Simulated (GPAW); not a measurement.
# Dielectric function and optical constants of PbI2, part 2 of 2

Aim: the dielectric function of PbI2, and the optical constants that follow from it.

GPAW 26.7.0; DFT, LDA, plane-wave PAW (GPAW data sets), scalar-relativistic, RPA, optical limit.

So far. Step 2 (Ground state): There is a gap, 2.02 eV on this mesh (points off the mesh can give less), so no carriers' term is needed.

### Step 4. Dielectric function, RPA (continued)

The Im ε has structure finer than the step of the table below, so its rows give means over 0.5 eV, whole bins alone (the curve runs from 0 to 15.0 eV). Peaks (eV: height): E ∥ x 3.85: 14.2, 7.67: 3.32; E ∥ z 4.16: 6.35, 6.44: 7.51, 7.79: 3.99.

Values under the direct gap are tails of Lorentzian lines. Im ε against photon energy; means over each step:

| photon energy (eV) | E ∥ x | E ∥ z |
| --- | --- | --- |
| 0.5 | 0.0339 | 0.0162 |
| 1.0 | 0.0766 | 0.0361 |
| 1.5 | 0.145 | 0.0683 |
| 2.0 | 0.305 | 0.182 |
| 2.5 | 1.19 | 0.555 |
| 3.0 | 5.36 | 1.53 |
| 3.5 | 12.5 | 3.63 |
| 4.0 | 13.9 | 5.73 |
| 4.5 | 10.4 | 5.87 |
| 5.0 | 6.31 | 4.93 |
| 5.5 | 3.49 | 4.51 |
| 6.0 | 2.14 | 4.72 |
| 6.5 | 1.48 | 6.59 |
| 7.0 | 1.56 | 3.06 |
| 7.5 | 2.90 | 2.78 |
| 8.0 | 2.58 | 3.46 |
| 8.5 | 2.07 | 3.26 |
| 9.0 | 1.95 | 2.68 |
| 9.5 | 1.69 | 2.30 |
| 10.0 | 1.59 | 2.02 |
| 10.5 | 1.49 | 1.89 |
| 11.0 | 1.41 | 1.62 |
| 11.5 | 1.51 | 1.34 |
| 12.0 | 1.67 | 1.44 |
| 12.5 | 1.13 | 1.45 |
| 13.0 | 0.795 | 0.933 |
| 13.5 | 0.623 | 0.670 |
| 14.0 | 0.514 | 0.551 |
| 14.5 | 0.473 | 0.451 |

Table of Re ε by photon energy:

| photon energy (eV) | E ∥ x | E ∥ z |
| --- | --- | --- |
| 0.0 | 6.62 | 4.87 |
| 0.5 | 6.70 | 4.91 |
| 1.0 | 6.96 | 5.03 |
| 1.5 | 7.49 | 5.28 |
| 2.0 | 8.50 | 5.74 |
| 2.5 | 10.7 | 6.37 |
| 3.0 | 13.4 | 7.50 |
| 3.5 | 9.43 | 7.10 |
| 4.0 | 3.14 | 6.24 |
| 4.5 | -3.12 | 4.12 |
| 5.0 | -3.50 | 2.83 |
| 5.5 | -2.91 | 2.59 |
| 6.0 | -1.55 | 3.11 |
| 6.5 | -0.282 | -0.0280 |
| 7.0 | 0.888 | -0.976 |
| 7.5 | 1.14 | 1.52 |
| 8.0 | -0.0949 | 0.124 |
| 8.5 | 0.0948 | 0.255 |
| 9.0 | -0.0165 | -0.399 |
| 9.5 | 0.114 | -0.0950 |
| 10.0 | 0.0897 | -0.307 |
| 10.5 | 0.0700 | -0.205 |
| 11.0 | 0.254 | -0.195 |
| 11.5 | 0.253 | -0.141 |
| 12.0 | 0.0413 | 0.0949 |
| 12.5 | -0.517 | -0.622 |
| 13.0 | -0.179 | -0.293 |
| 13.5 | -0.0503 | -0.251 |
| 14.0 | 0.126 | -0.0150 |
| 14.5 | 0.230 | 0.145 |

The loss function −Im 1/ε at q → 0 has structure finer than the step of the table below, so its rows give means over 0.5 eV, whole bins alone (the curve runs from 0 to 15.0 eV). Peaks (eV: height): E ∥ x 6.76: 0.735, 13.86: 1.89; E ∥ z 14.40: 2.23.

Values under the direct gap are tails of Lorentzian lines. Loss function −Im 1/ε at q → 0 against energy loss; means over each step:

| energy loss (eV) | E ∥ x | E ∥ z |
| --- | --- | --- |
| 0.5 | 7.5e-4 | 6.7e-4 |
| 1.0 | 0.00157 | 0.00142 |
| 1.5 | 0.00255 | 0.00243 |
| 2.0 | 0.00409 | 0.00538 |
| 2.5 | 0.00959 | 0.0133 |
| 3.0 | 0.0244 | 0.0256 |
| 3.5 | 0.0485 | 0.0526 |
| 4.0 | 0.0674 | 0.0812 |
| 4.5 | 0.0904 | 0.120 |
| 5.0 | 0.124 | 0.156 |
| 5.5 | 0.176 | 0.166 |
| 6.0 | 0.318 | 0.155 |
| 6.5 | 0.620 | 0.145 |
| 7.0 | 0.527 | 0.324 |
| 7.5 | 0.304 | 0.319 |
| 8.0 | 0.390 | 0.288 |
| 8.5 | 0.483 | 0.304 |
| 9.0 | 0.512 | 0.370 |
| 9.5 | 0.591 | 0.430 |
| 10.0 | 0.628 | 0.488 |
| 10.5 | 0.670 | 0.522 |
| 11.0 | 0.691 | 0.600 |
| 11.5 | 0.647 | 0.736 |
| 12.0 | 0.590 | 0.698 |
| 12.5 | 0.785 | 0.620 |
| 13.0 | 1.20 | 0.940 |
| 13.5 | 1.60 | 1.35 |
| 14.0 | 1.83 | 1.80 |
| 14.5 | 1.66 | 2.02 |

The Im ε, E ∥ x has structure finer than the step of the table below, so its rows give means over 0.5 eV, whole bins alone (the curve runs from 0 to 15.0 eV). Peaks (eV: height): without local fields 3.81: 17.7, 7.55: 5.42; with local fields 3.85: 14.2, 7.67: 3.32.

Values under the direct gap are tails of Lorentzian lines. The Im ε, E ∥ x by photon energy; means over each step:

| photon energy (eV) | without local fields | with local fields |
| --- | --- | --- |
| 0.5 | 0.0418 | 0.0339 |
| 1.0 | 0.0947 | 0.0766 |
| 1.5 | 0.180 | 0.145 |
| 2.0 | 0.381 | 0.305 |
| 2.5 | 1.49 | 1.19 |
| 3.0 | 7.13 | 5.36 |
| 3.5 | 16.5 | 12.5 |
| 4.0 | 16.8 | 13.9 |
| 4.5 | 10.3 | 10.4 |
| 5.0 | 5.67 | 6.31 |
| 5.5 | 3.00 | 3.49 |
| 6.0 | 2.23 | 2.14 |
| 6.5 | 2.09 | 1.48 |
| 7.0 | 2.77 | 1.56 |
| 7.5 | 4.98 | 2.90 |
| 8.0 | 3.53 | 2.58 |
| 8.5 | 2.95 | 2.07 |
| 9.0 | 2.65 | 1.95 |
| 9.5 | 2.32 | 1.69 |
| 10.0 | 2.31 | 1.59 |
| 10.5 | 2.25 | 1.49 |
| 11.0 | 2.12 | 1.41 |
| 11.5 | 1.67 | 1.51 |
| 12.0 | 1.23 | 1.67 |
| 12.5 | 0.831 | 1.13 |
| 13.0 | 0.711 | 0.795 |
| 13.5 | 0.607 | 0.623 |
| 14.0 | 0.575 | 0.514 |
| 14.5 | 0.577 | 0.473 |

Refractive index n and extinction k against photon energy:

| photon energy (eV) | n, E ∥ x | k, E ∥ x | n, E ∥ z | k, E ∥ z |
| --- | --- | --- | --- | --- |
| 0 | 2.57 | 0 | 2.21 | 0 |
| 1 | 2.64 | 0.0143 | 2.24 | 0.00796 |
| 2 | 2.92 | 0.0493 | 2.40 | 0.0371 |
| 3 | 3.73 | 0.688 | 2.75 | 0.267 |
| 4 | 2.94 | 2.34 | 2.72 | 1.08 |
| 5 | 1.38 | 2.33 | 2.06 | 1.18 |
| 6 | 0.782 | 1.47 | 2.05 | 1.04 |
| 7 | 1.14 | 0.634 | 1.03 | 1.42 |
| 8 | 1.10 | 1.15 | 1.34 | 1.30 |
| 9 | 0.982 | 0.990 | 1.04 | 1.21 |
| 10 | 0.909 | 0.858 | 0.917 | 1.07 |
| 11 | 0.916 | 0.765 | 0.846 | 0.954 |
| 12 | 0.930 | 0.908 | 0.863 | 0.806 |
| 13 | 0.582 | 0.719 | 0.594 | 0.804 |
| 14 | 0.569 | 0.445 | 0.522 | 0.536 |

Optical constants at common wavelengths, from n + ik = √ε:

| wavelength (nm) | n x | k x | R (%) x | 1/α x | n z | k z | R (%) z | 1/α z |
| --- | --- | --- | --- | --- | --- | --- | --- | --- |
| 800 | 2.75 | 0.028 | 21.8 | 2.3 µm | 2.30 | 0.015 | 15.6 | 4.1 µm |
| 532 | 3.12 | 0.101 | 26.5 | 418 nm | 2.48 | 0.091 | 18.2 | 467 nm |
| 450 | 3.51 | 0.353 | 31.4 | 101 nm | 2.61 | 0.151 | 20.1 | 237 nm |
| 365 | 3.80 | 1.634 | 40.9 | 18 nm | 2.83 | 0.628 | 24.9 | 46 nm |
| 308 | 2.91 | 2.353 | 44.1 | 10 nm | 2.70 | 1.102 | 27.5 | 22 nm |
| 248 | 1.38 | 2.325 | 50.1 | 8.5 nm | 2.06 | 1.184 | 23.4 | 17 nm |
| 193 | 0.74 | 0.999 | 26.6 | 15 nm | 2.09 | 1.782 | 34.3 | 8.6 nm |

Below the direct gap, k and the depth come from the tails of the Lorentzian lines, not from transitions.

At 1064 nm the birefringence n(z) − n(x) is -0.408: the crystal is uniaxial negative at this level.

### Step 5. What came out

```
electronic dielectric constant ε∞, mean over x, y and z (by symmetry where fewer were run) (RPA) : 6.03
main peak of Im epsilon, first axis                                                              : 3.86 eV
```

What this shows: At this level (LDA, RPA) PbI2 has a mean ε∞ = 6.03 and n = 2.61 at 1550 nm (E ∥ x), and Im ε peaks at 3.9 eV (E ∥ x). On the mesh the gap is 2.02 eV and the least direct gap 2.02 eV. Local fields change the static value along x from 7.70 to 6.62 (-14 %). Distinct maxima of Im ε, read by a parabola through the highest points, lie at 3.86 eV (14) and 7.68 eV (3.3) for E ∥ x. The static values by axis are 6.62 (x), 4.87 (z). At 1064 nm the birefringence n(z) − n(x) is -0.408: the crystal is uniaxial negative at this level. Excitons and phonon-assisted transitions are missing; LDA gaps are as a rule too small, which pulls the onset down and ε∞ up, while the missing spin-orbit coupling works the other way with such heavy atoms. Spin-orbit coupling is left out although heavy atoms are present. The sum runs over mesh points, so small or evenly spaced maxima can still be ripples of the mesh.

What the underlying runs cost (GPAW, LDA, PbI2, 3 atoms, cutoff 500 eV), all on 1 thread of Arm Neoverse V2, shared host:

| run | k-mesh | local-field cutoff | wall time |
| --- | --- | --- | --- |
| SCF | 6×6×4 | – | 14 s |
| states at fixed density | 12×12×6 | – | 12 min |
| dielectric function | 12×12×6 | 80 eV | 79 s |

Each time is that of one step. Some steps read the files of earlier runs, which need not all be listed here.

[Machine, clock and banner lines and Python warnings are left out of the logs.]

[Logs are printed without paths, hosts, clocks, repeated set-up lines and the standing remarks that a program may print on its own settings, such as how far it seeks lower states.]

[Hosts, paths, dates, database ids (printed as entryN), source tags and the programs' standing remarks are cut or masked in the printed files.]
